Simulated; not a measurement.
## P_N in GaN (F-43m), charge −1

How does the lattice of GaN (F-43m) respond to P_N at charge −1, and which states lie at the filling edge? The model is a cell of 54 host atoms with 1 N taken out and 1 P put in.

Method: plane-wave PAW DFT, r2SCAN; relaxation and single points of a defect supercell at fixed charge in a uniform background.

### Step 1. Set-up

The cell holds 54 atoms: 27 Ga, 26 N and 1 P. Cell: a = 9.542 Å, b = 9.542 Å, c = 9.542 Å, α = 60.0°, β = 60.0°, γ = 60.0°. It derives from GaN (space group F-43m). Nearest the centre at fractional (0.417, 0.417, 0.417): P28 at 0.00 Å, Ga29 at 1.95 Å, Ga45 at 1.95 Å, Ga33 at 1.95 Å, Ga27 at 1.95 Å, N46 at 3.18 Å, N34 at 3.18 Å, N16 at 3.18 Å. The cell carries charge −1.

Structure file:

```xyz
54
Lattice="0.0000 6.7473 6.7473 6.7473 0.0000 6.7473 6.7473 6.7473 0.0000" Properties=species:S:1:pos:R:3 pbc="T T T"
Ga    0.0000    0.0000    0.0000
N     1.1245    1.1245    1.1245
Ga    2.2491    2.2491    0.0000
N     3.3736    3.3736    1.1245
Ga    4.4982    4.4982    0.0000
N     5.6227    5.6227    1.1245
Ga    2.2491    0.0000    2.2491
N     3.3736    1.1245    3.3736
Ga    4.4982    2.2491    2.2491
N     5.6227    3.3736    3.3736
Ga    6.7473    4.4982    2.2491
N     7.8718    5.6227    3.3736
Ga    4.4982    0.0000    4.4982
N     5.6227    1.1245    5.6227
Ga    6.7473    2.2491    4.4982
N     7.8718    3.3736    5.6227
Ga    8.9964    4.4982    4.4982
N    10.1209    5.6227    5.6227
Ga    0.0000    2.2491    2.2491
N     1.1245    3.3736    3.3736
Ga    2.2491    4.4982    2.2491
N     3.3736    5.6227    3.3736
Ga    4.4982    6.7473    2.2491
N     5.6227    7.8718    3.3736
Ga    2.2491    2.2491    4.4982
N     3.3736    3.3736    5.6227
Ga    4.4982    4.4982    4.4982
P     5.6227    5.6227    5.6227
Ga    6.7473    6.7473    4.4982
N     7.8718    7.8718    5.6227
Ga    4.4982    2.2491    6.7473
N     5.6227    3.3736    7.8718
Ga    6.7473    4.4982    6.7473
N     7.8718    5.6227    7.8718
Ga    8.9964    6.7473    6.7473
N    10.1209    7.8718    7.8718
Ga    0.0000    4.4982    4.4982
N     1.1245    5.6227    5.6227
Ga    2.2491    6.7473    4.4982
N     3.3736    7.8718    5.6227
Ga    4.4982    8.9964    4.4982
N     5.6227   10.1209    5.6227
Ga    2.2491    4.4982    6.7473
N     3.3736    5.6227    7.8718
Ga    4.4982    6.7473    6.7473
N     5.6227    7.8718    7.8718
Ga    6.7473    8.9964    6.7473
N     7.8718   10.1209    7.8718
Ga    4.4982    4.4982    8.9964
N     5.6227    5.6227   10.1209
Ga    6.7473    6.7473    8.9964
N     7.8718    7.8718   10.1209
Ga    8.9964    8.9964    8.9964
N    10.1209   10.1209   10.1209
```

The host's dielectric constants go in as inputs: 6.00 for the electrons alone, 10.56 with the ions, computed on the host (DFPT, PBEsol, on the r2SCAN cell), and a cell off the functional's own equilibrium shifts the ionic part.

The cell's shortest repeat is 9.5 Å.

Spin is on, and the cell's moment is fixed at 1 μB.

### Step 2. Relaxation, r2SCAN

Random displacements of about 0.05 Å break the site symmetry at the start, so that the relaxation can reach a distorted minimum if there is one. Forces are taken on a 2×2×2 shifted mesh. The cell holds 1 electron more than the neutral one, with a uniform background that keeps it neutral on the whole. The electron count is odd, so at least one spin is unpaired; this run locks the moment at 1 μB.

qm1_M1.relax/input.yaml reads:

```yaml
crystal:
  lattice:
    - [0.0, 2.24909694, 2.24909694]
    - [2.24909694, 0.0, 2.24909694]
    - [2.24909694, 2.24909694, 0.0]
  atoms:
    - { symbol: Ga, position: [0.0, 0.0, 0.0] }
    - { symbol: "N", position: [0.25, 0.25, 0.25] }
  supercell: [3, 3, 3]
  defects: [{ substitution: { at: 27, symbol: P } }]
total_charge: -1
basis:
  ecutwfc: 500
  xc_grid: 2
hamiltonian:
  xc: r2scan
  pseudopotentials: { kind: paw, paw: { folder: soft_1 } }
kpoints:
  mp_grid: { grid: [2, 2, 2], shift: [0.5, 0.5, 0.5] }
magnetization:
  spin_polarized: true
  initial_magnetization: 1
  spin_locking: { lock_magnetization: hard }
scf:
  occupations: { method: fixed }
  max_iter: 100
output:
  forces: true
  charged_corrections: { epsilon: 6.0, static_epsilon: 10.56 }
relax:
  f_tol: 0.02
  max_steps: 80
  random_displacement: { amplitude: 0.05, seed: 8314 }
checkpoint:
  write: "../qm1_M1.relax.run"
  compress: false
  write_wavefunctions: true
  write_every: 100000
```

Started as:

```console
dft run input.yaml --threads 4 --pin off --max-ram 7536MiB --backend cpu --events-out ev --progress --plain --runs-dir out
```

Numbers of over 12 decimals in the logs are rounded to 6 here.

Output:

```text
[... repeated set-up lines and file paths are left out, and long positions are rounded to six places ...]
Warning: This run holds its total moment fixed (magnetization.spin_locking.lock_magnetization: hard) and mixes its density by anderson or broyden (scf.mixing.algorithm, typed or taken by auto). [...]
Engine: dft, aarch64-unknown-linux-gnu
Pseudopotentials: kind: paw
Pseudopotential: Ga, paw, valence charge 13, recommended cutoff 500 eV (meta_gga), soft_1/Ga.paw
Pseudopotential: N, paw, valence charge 5, recommended cutoff 500 eV (meta_gga), soft_1/N.paw
Pseudopotential: P, paw, valence charge 5, recommended cutoff 500 eV (meta_gga), soft_1/P.paw
Functional definition: r2SCAN
  parameter k0 = 0.174
  parameter k1 = 0.065
  parameter a1 = 4.9479
  exchange = r2scan_x(k0 = k0, k1 = k1, a1 = a1)
  correlation = r2scan_c
Crystal: 54 atoms, lattice volume = 614.353 Å³
Basis set: ecut = 500 eV, 15593 PW (Γ), exchange–correlation on 144×144×144 points (8 copies of the dense FFT grid, shifted against one another)
Bands: 298, of which v1, the nominal top of the filled ones, is band 244 counted from 1 (243 counted from 0)
Symmetry: 1 space group operations
k-points: 4 of 8 (time reversal used)
Non-local potential: Ga, projectors of the file, l = 0: 2, l = 1: 2, l = 2: 3, l = 3: 1
Non-local potential: N, projectors of the file, l = 0: 2, l = 1: 2, l = 2: 1
Non-local potential: P, projectors of the file, l = 0: 2, l = 1: 2, l = 2: 1
PAW form: soft (Blöchl's): semilocal exchange-correlation on the pseudo side does not see the compensation charge
PAW frozen core: Ga, regenerated for the run's functional (the file was generated under x = pbe(κ = 0.804, μ = 0.219515), c = pbe(β = 0.066725))
PAW frozen core: N, regenerated for the run's functional (the file was generated under x = pbe(κ = 0.804, μ = 0.219515), c = pbe(β = 0.066725))
PAW frozen core: P, regenerated for the run's functional (the file was generated under x = pbe(κ = 0.804, μ = 0.219515), c = pbe(β = 0.066725))
PAW one-centre angular grid: Ga, 590 points (default); XC on 160 Gauss nodes
PAW one-centre angular grid: N, 302 points (default); XC on 160 Gauss nodes
PAW one-centre angular grid: P, 302 points (default); XC on 160 Gauss nodes
Initial density: superposition of atomic densities (chi_scale 0.1, normalization cell, long waves kept (reshape's long-wave potential 0.21 eV rms))
Starting moments: Σ|m| = 1 μB on 54 of 54 sites
Initial wavefunctions: pseudopotential atomic-orbital guess
Functional: x = r2scan, c = r2scan; τ floored in thin density (d = 2e-4 eV/Å³)
SCF iter   1: F=—  HF=-113126.696289 eV  |F-HF|=—  |Δ(HF+E_count)|=         —  Δρ=5.49e-2 (↑5.28e-2 ↓5.49e-2)  dr2=6.20e1  dr2_τ=1.89e0  dr2_m=2.59e-2  M=1.000 μB ∫|m|=1.036 μB  β_m=1.20  ethr=3.10e-3  ⟨swp⟩=5.0  Hψ=7000  notcnv=0  defer=396
preconditioner: auto → Resta (q_TF=auto, 2.625 Å⁻¹)  ε∞=4.5  [insulator: Δε(μ)=0.152 eV  Ē_g=17.628 eV  n_scr=168 (ndim 8)  ℏωp=33.1 eV  f_vac=0.000  ε∞_Penn≈4.5]
spin=Collinear: Resta preconditioning applied to the charge; magnetization (m = ρ↑ − ρ↓) channel mixes plain (no charge-response kernel on spin).
SCF iter   2: F=—  HF=-113117.397145 eV  |F-HF|=—  |Δ(HF+E_count)|=    9.30e0  Δρ=3.48e-2 (↑3.48e-2 ↓3.42e-2)  dr2=2.27e1  dr2_τ=9.56e-2  dr2_m=5.56e-3  M=1.000 μB ∫|m|=1.042 μB  β_m=1.20  ethr=3.10e-3  ⟨swp⟩=2.0  Hψ=3872  notcnv=0  defer=402  κ⁻¹=1.0e0(r=1)
SCF iter   3: F=—  HF=-113115.966364 eV  |F-HF|=—  |Δ(HF+E_count)|=    1.43e0  Δρ=1.72e-2 (↑1.65e-2 ↓1.72e-2)  dr2=4.34e0  dr2_τ=2.10e-2  dr2_m=4.48e-3  M=1.000 μB ∫|m|=1.027 μB  β_m=1.20  ethr=3.10e-3  ⟨swp⟩=2.9  Hψ=3486  notcnv=0  defer=414  κ⁻¹=8.9e-2(r=2)
SCF iter   4: F=—  HF=-113115.981862 eV  |F-HF|=—  |Δ(HF+E_count)|=   1.55e-2  Δρ=8.85e-3 (↑8.85e-3 ↓8.71e-3)  dr2=1.08e0  dr2_τ=1.01e-2  dr2_m=1.06e-3  M=1.000 μB ∫|m|=1.024 μB  β_m=1.20  ethr=8.90e-4  ⟨swp⟩=2.4  Hψ=2716  notcnv=0  defer=418  κ⁻¹=1.6e-2(r=3)
SCF iter   5: F=—  HF=-113115.949609 eV  |F-HF|=—  |Δ(HF+E_count)|=   3.23e-2  Δρ=2.25e-3 (↑2.25e-3 ↓2.21e-3)  dr2=1.19e-1  dr2_τ=7.55e-4  dr2_m=7.94e-4  M=1.000 μB ∫|m|=1.021 μB  β_m=1.20  ethr=2.21e-4  ⟨swp⟩=3.0  Hψ=3614  notcnv=0  defer=420  κ⁻¹=1.0e-3(r=4)
SCF iter   6: F=—  HF=-113115.970308 eV  |F-HF|=—  |Δ(HF+E_count)|=   2.07e-2  Δρ=1.54e-3 (↑1.24e-3 ↓1.54e-3)  dr2=3.07e-2  dr2_τ=1.94e-4  dr2_m=6.83e-4  M=1.000 μB ∫|m|=1.023 μB  β_m=1.20  ethr=2.45e-5  ⟨swp⟩=2.9  Hψ=2704  notcnv=0  defer=419  κ⁻¹=5.9e-4(r=5)
SCF iter   7: F=—  HF=-113115.985366 eV  |F-HF|=—  |Δ(HF+E_count)|=   1.51e-2  Δρ=7.75e-4 (↑7.75e-4 ↓7.28e-4)  dr2=5.66e-3  dr2_τ=3.44e-5  dr2_m=5.24e-5  M=1.000 μB ∫|m|=1.020 μB  β_m=1.20  ethr=6.31e-6  ⟨swp⟩=3.0  Hψ=3757  notcnv=0  defer=420  κ⁻¹=7.0e-5(r=6)
SCF iter   8: F=—  HF=-113115.988539 eV  |F-HF|=—  |Δ(HF+E_count)|=   3.17e-3  Δρ=3.31e-4 (↑3.31e-4 ↓3.21e-4)  dr2=1.51e-3  dr2_τ=8.64e-6  dr2_m=1.56e-5  M=1.000 μB ∫|m|=1.018 μB  β_m=1.20  ethr=1.16e-6  ⟨swp⟩=3.1  Hψ=4515  notcnv=0  defer=420  κ⁻¹=1.8e-5(r=7)
SCF iter   9: F=—  HF=-113115.988785 eV  |F-HF|=—  |Δ(HF+E_count)|=   2.46e-4  Δρ=9.84e-5 (↑9.79e-5 ↓9.84e-5)  dr2=1.36e-4  dr2_τ=1.79e-6  dr2_m=7.98e-6  M=1.000 μB ∫|m|=1.019 μB  β_m=1.20  ethr=3.09e-7  ⟨swp⟩=2.0  Hψ=2645  notcnv=0  defer=420  κ⁻¹=5.8e-6(r=8)
SCF iter  10: F=—  HF=-113115.988839 eV  |F-HF|=—  |Δ(HF+E_count)|=   5.34e-5  Δρ=4.03e-5 (↑4.03e-5 ↓3.85e-5)  dr2=1.53e-5  dr2_τ=2.15e-7  dr2_m=3.41e-7  M=1.000 μB ∫|m|=1.019 μB  β_m=1.20  ethr=2.80e-8  ⟨swp⟩=2.0  Hψ=3930  notcnv=0  defer=420  κ⁻¹=1.9e-6(r=8)
SCF iter  11: F=—  HF=-113115.988876 eV  |F-HF|=—  |Δ(HF+E_count)|=   3.71e-5  Δρ=2.71e-5 (↑2.66e-5 ↓2.71e-5)  dr2=5.91e-6  dr2_τ=7.85e-8  dr2_m=6.71e-8  M=1.000 μB ∫|m|=1.019 μB  β_m=1.20  ethr=2.05e-9  ⟨swp⟩=4.0  Hψ=6807  notcnv=0  κ⁻¹=1.0e-6(r=8)
SCF iter  12: F=-113115.988904 eV  HF=-113115.988900 eV  |F-HF|=3.80e-6  |Δ(HF+E_count)|=   2.43e-5  Δρ=1.37e-5 (↑1.35e-5 ↓1.37e-5)  dr2=1.76e-6  dr2_τ=1.66e-8  dr2_m=1.98e-8  M=1.000 μB ∫|m|=1.019 μB  ethr=1.21e-9  ⟨swp⟩=3.0  Hψ=6312  notcnv=0
SCF 1 converged in 12 iterations: F = -113115.988904 eV  dr2 = 1.76e-6
  greatest PAW one-centre occupation: 0.994 electrons in one spin orbital (limit 2), on the Ga atom at site 12 (counted from 0), in its partial waves of l = 2
relax step   1: F+E_penalty+E_count = -113115.98890383 eV  Δ(F+E_penalty+E_count) = +0.000e0 eV  max|allowed force component| = 5.820e0 eV/Å  Δτ_max = 0.0000 Å  (12 SCF iters, dr2 threshold 1.00e-5 eV, accepted)
[... the SCF cycles and remarks between the steps are left out from here to the last step ...]
[...]
SCF iter   2: F=—  HF=-113120.669975 eV  |F-HF|=—  |Δ(HF+E_count)|=   1.62e-4  Δρ=8.38e-5 (↑8.38e-5 ↓8.21e-5)  dr2=6.52e-5  dr2_τ=1.74e-7  dr2_m=1.71e-8  M=1.000 μB ∫|m|=1.061 μB  β_m=1.20  ethr=2.88e-8  ⟨swp⟩=2.0  Hψ=4556  notcnv=0  defer=400  κ⁻¹=1.0e0(r=1)
SCF iter   3: F=—  HF=-113120.669928 eV  |F-HF|=—  |Δ(HF+E_count)|=   4.68e-5  Δρ=4.43e-5 (↑4.28e-5 ↓4.43e-5)  dr2=1.82e-5  dr2_τ=9.47e-8  dr2_m=8.83e-9  M=1.000 μB ∫|m|=1.061 μB  β_m=1.20  ethr=1.34e-8  ⟨swp⟩=2.8  Hψ=3384  notcnv=0  defer=397  κ⁻¹=1.4e-1(r=2)
SCF iter   4: F=—  HF=-113120.669929 eV  |F-HF|=—  |Δ(HF+E_count)|=   7.33e-7  Δρ=1.03e-5 (↑1.03e-5 ↓9.84e-6)  dr2=2.29e-6  dr2_τ=1.24e-8  dr2_m=2.19e-9  M=1.000 μB ∫|m|=1.061 μB  β_m=1.20  ethr=3.74e-9  ⟨swp⟩=2.0  Hψ=3730  notcnv=0  defer=397  κ⁻¹=7.8e-3(r=3)
SCF iter   5: F=—  HF=-113120.669930 eV  |F-HF|=—  |Δ(HF+E_count)|=   8.20e-7  Δρ=4.87e-6 (↑4.87e-6 ↓4.72e-6)  dr2=6.62e-7  dr2_τ=2.11e-9  dr2_m=2.13e-9  M=1.000 μB ∫|m|=1.061 μB  β_m=1.20  ethr=4.70e-10  ⟨swp⟩=3.0  Hψ=4134  notcnv=0  defer=397  κ⁻¹=1.9e-3(r=4)
SCF iter   6: F=—  HF=-113120.669930 eV  |F-HF|=—  |Δ(HF+E_count)|=   2.03e-7  Δρ=3.36e-6 (↑3.02e-6 ↓3.36e-6)  dr2=2.42e-7  dr2_τ=7.70e-10  dr2_m=1.04e-9  M=1.000 μB ∫|m|=1.061 μB  β_m=1.20  ethr=1.36e-10  ⟨swp⟩=2.0  Hψ=2426  notcnv=0  defer=397  κ⁻¹=4.5e-4(r=5)
SCF iter   7: F=—  HF=-113120.669930 eV  |F-HF|=—  |Δ(HF+E_count)|=   7.49e-9  Δρ=8.45e-7 (↑8.45e-7 ↓6.98e-7)  dr2=1.05e-8  dr2_τ=4.77e-11  dr2_m=8.64e-10  M=1.000 μB ∫|m|=1.061 μB  β_m=1.20  ethr=2.05e-11  ⟨swp⟩=4.0  Hψ=6868  notcnv=0  κ⁻¹=1.0e-4(r=6)
SCF iter   8: F=-113120.669930 eV  HF=-113120.669930 eV  |F-HF|=1.16e-8  |Δ(HF+E_count)|=   4.18e-9  Δρ=4.74e-7 (↑4.74e-7 ↓4.67e-7)  dr2=3.87e-9  dr2_τ=2.19e-11  dr2_m=6.17e-12  M=1.000 μB ∫|m|=1.061 μB  ethr=2.16e-12  ⟨swp⟩=2.0  Hψ=4364  notcnv=0
SCF 5 converged in 8 iterations: F = -113120.669930 eV  dr2 = 3.87e-9
relax step   5: F+E_penalty+E_count = -113120.66993001 eV  Δ(F+E_penalty+E_count) = -2.802e-4 eV  max|allowed force component| = 1.940e-3 eV/Å  Δτ_max = 0.0013 Å  (8 SCF iters, accepted)
NSCF: frozen V_eff on 4 k-points
the band table was solved once a step of the walk had ended and its energy, with any forces and stress, was formed, with the checks that follow a solve (9301 applications of the Hamiltonian). They found nothing against the state; [...]
iter 1 solved again at ethr=1.00e-12 eV; its pass at ethr=3.10e-3 eV (dr2=3.88e-9 eV) is discarded
SCF iter   1: F=—  HF=-113120.669930 eV  |F-HF|=—  |Δ(HF+E_count)|=         —  Δρ=4.74e-7 (↑4.74e-7 ↓4.67e-7)  dr2=3.88e-9  dr2_τ=2.20e-11  dr2_m=6.18e-12  M=1.000 μB ∫|m|=1.061 μB  β_m=1.20  ethr=1.00e-12  ⟨swp⟩=2.0  Hψ=8564  notcnv=0
SCF iter   2: F=-113120.669930 eV  HF=-113120.669930 eV  |F-HF|=6.45e-9  |Δ(HF+E_count)|=   6.40e-9  Δρ=3.70e-7 (↑3.67e-7 ↓3.70e-7)  dr2=2.32e-9  dr2_τ=1.21e-11  dr2_m=4.45e-13  M=1.000 μB ∫|m|=1.061 μB  ethr=1.00e-12  ⟨swp⟩=2.0  Hψ=4363  notcnv=0
SCF 6 converged in 2 iterations: F = -113120.669930 eV  dr2 = 2.32e-9
NSCF: frozen V_eff on 4 k-points
the band table was solved once a step of the walk had ended and its energy, with any forces and stress, was formed, with the checks that follow a solve (7127 applications of the Hamiltonian). They found nothing against the state; [...]
SCF converged after 2 iterations
Stability not checked: this state was not tested for a lower state beside it, because the mixer in use, unlike msr1, does not test its closes by its own steps (another_mixer; see scf.mixing.algorithm and scf.lower_state_search)
Magnetization: 1.0000 μB (244.0000 up, 243.0000 down)
Absolute magnetization: 1.0357 μB (∫|ρ↑−ρ↓|, with the PAW one-centre terms)
Spin contamination: 0.0005 ħ² per cell (⟨S²⟩ above its minimum at these occupations)
Per-site moments (μB) at R_I (Å): [(0.00255423, 0.801695), (0.022306, 0.801695), (0.00253476, 0.789706), [... 51 left out ...]
Free energy (F): -113120.669930 eV
Harris-Foulkes:  -113120.669930 eV  (|F-HF|=6.45e-9)
Internal energy: -113120.669930 eV  (E = F + TS)
E sigma→0 (E₀):  -113120.669930 eV
Fermi energy:    12.942209 (↑ 13.366540, ↓ 9.950625) eV
--- Per-component energies (eV) ---
  E_band       = -314.937684
  E_kinetic    = 6476.004683
  E_local      = -38225.531193  (includes V_loc(G=0)·N_el)
  E_nonlocal   = -1434.553380
  E_hartree    = 24318.508511
  E_xc         = -3160.223664
  E_vxc        = -3795.443884  (∫ρ·V_xc dr)
  E_paw        = -58247.162793  (= ΣΔE_a)
  E_vpaw       = -12178.592140  (= ΣTr[D̂ρ^β])
  E_aug_tail   = 0.000532  (compensation charges beyond the density's cutoff)
  E_vtau       = 206.161061  (kinetic-family band-sum trace: ∫τ·v_τ [+ j·A + Jᵃ·Aᵃ] dr)
  E_ewald      = -42829.220334
  E_core_change = -18.492291  (= ΣΔE_core)
  E_smearing   = -0.000000  (= −TS)
  E_closure    = 0.000000  (closes the sum)
  E_deformation_potential = -18.304546  (in the stress; not in F)
  Σ components = -113120.669930   (vs F -113120.669930, Δ=0.00e0)
--- Forces (eV/Å), atoms counted from 1 ---
  atom   1  Ga    -0.00021302    -0.00073071    -0.00045659
  atom   2  N     -0.00010501     0.00030425    -0.00059346
  [... 9 atoms left out ...]
  atom  12  N      0.00023876     0.00178873     0.00018517
  [... 3 atoms left out ...]
  atom  16  N     -0.00032317     0.00044883     0.00191554
  [... 10 atoms left out ...]
  atom  27  Ga    -0.00159073    -0.00128882    -0.00100408
  atom  28  P      0.00057046     0.00065000     0.00092934
  atom  29  Ga     0.00010308     0.00008047     0.00002423
  atom  30  N      0.00062099    -0.00010275    -0.00065512
  [... 2 atoms left out ...]
  atom  33  Ga    -0.00008496    -0.00048256     0.00013604
  atom  34  N     -0.00031233    -0.00113351     0.00033315
  [... 10 atoms left out ...]
  atom  45  Ga    -0.00092067    -0.00072423     0.00006815
  atom  46  N     -0.00071777    -0.00110096     0.00009794
  [... 8 atoms left out ...]
  max |Σ_I F_I| component: 4.56e-3 eV/Å
--- Charged-cell corrections in eV (Makov–Payne, q = -1.000 e, ε = 10.560) ---
  F (periodic)     = -113120.669930  (uncorrected; the corrections below are reported, never added to it)
  E_corr1          = +0.231646  (monopole, q²α_M/2εL)
  F Makov-Payne    = -113120.438284  (F + E_corr1; no measured alignment; for a localised charge, not one spread in a band: unchecked)
  no potential alignment in this run, which stands beside a crystal: run the host's input off dft write-host-input, and read the two finished runs by dft place-levels (neither reads a slab, a wire or a sheet, whose cell leaves a vacuum)
--- Band table (eV; the first three rows and the last of 8) ---
  k-point 0 ↑: bands = ["-7.1765", "-6.7027", "-6.5200", "-6.5199", [... 290 left out ...] "19.0650", "19.3553", "19.9368", "20.1755"]
  k-point 1 ↑: bands = ["-6.9913", "-6.8287", "-6.6746", "-6.5971", [... 290 left out ...] "18.8284", "19.0749", "19.4090", "19.7467"]
  [... further k-points left out ...]
--- Relaxed structure (5 steps of the walk, 5 accepted, 0 SCFs on fresh bases) ---
  F+E_penalty+E_count = -113120.66993001 eV   max|allowed force component| = 1.940e-3 eV/Å
  atoms:
    - { symbol: Ga, position: [-0.000410, -0.000399, 0.000346] }
    - { symbol: N, position: [0.082742, 0.082771, 0.083476] }
    [... 9 atoms left out ...]
    - { symbol: N, position: [0.076871, 0.416903, 0.755274] }
    [... 3 atoms left out ...]
    - { symbol: N, position: [0.076864, 0.754561, 0.417629] }
    [... 10 atoms left out ...]
    - { symbol: Ga, position: [0.322921, 0.322950, 0.323678] }
    - { symbol: P, position: [0.416341, 0.416364, 0.417081] }
    - { symbol: Ga, position: [0.322769, 0.322807, 0.697343] }
    - { symbol: N, position: [0.416763, 0.416788, 0.755328] }
    [... 2 atoms left out ...]
    - { symbol: Ga, position: [0.322763, 0.696628, 0.323535] }
    - { symbol: N, position: [0.416754, 0.754616, 0.417517] }
    [... 10 atoms left out ...]
    - { symbol: Ga, position: [0.696606, 0.322799, 0.323547] }
    - { symbol: N, position: [0.754594, 0.416783, 0.417530] }
    [... 8 atoms left out ...]
```

The job ended after 12 min (4 threads of Arm Neoverse V1, shared host; peak memory 6.1 GiB; 48 min of CPU time).

Step by step:

```tsv
step	energy less that of the first step (eV)	largest force component (eV/Å)
1	0.0000	5.8198
2	-4.1363	1.2934
3	-4.6769	0.1262
4	-4.6807	0.0258
5	-4.6810	0.0019
```

The atoms that moved most (Å, from the sites as typed, ahead of the random displacement, the mean shift of all atoms taken out):

```tsv
atom	dx	dy	dz	length
Ga45	-0.137	0.136	0.136	0.236
Ga33	0.136	-0.137	0.136	0.236
Ga29	0.136	0.136	-0.137	0.236
Ga27	-0.135	-0.135	-0.135	0.234
N40	-0.037	0.037	-0.008	0.053
N16	0.037	-0.037	-0.008	0.053
N32	-0.008	-0.037	0.037	0.053
N12	0.037	-0.008	-0.037	0.053
```

The largest force component ends at 0.0019 eV/Å, within the tolerance of 0.02 eV/Å. The energy fell by 4.68 eV, counted from the randomly displaced start.

Neighbours of P28 at the end:

```tsv
atom	distance (Å)
Ga27	2.183
Ga29	2.184
Ga33	2.184
Ga45	2.184
N30	3.232
N34	3.232
N46	3.232
N22	3.232
N26	3.232
N10	3.232
N44	3.233
N24	3.233
N32	3.233
N12	3.233
N16	3.233
N40	3.233
```

(Continued in part 2 of 2.)

[Logs are printed without paths, hosts, clocks, repeated set-up lines and the standing remarks that a program may print on its own settings, such as how far it seeks lower states.]

[Hosts, paths, dates, database ids (printed as entryN), source tags and the programs' standing remarks are cut or masked in the printed files.]

[A defect's name tells the site on which it was built; relaxed atoms can leave that site.]

[For some hosts the program warned that the k-mesh of the response run may be too coarse for force constants and the static dielectric constant; such warnings are not shown here.]
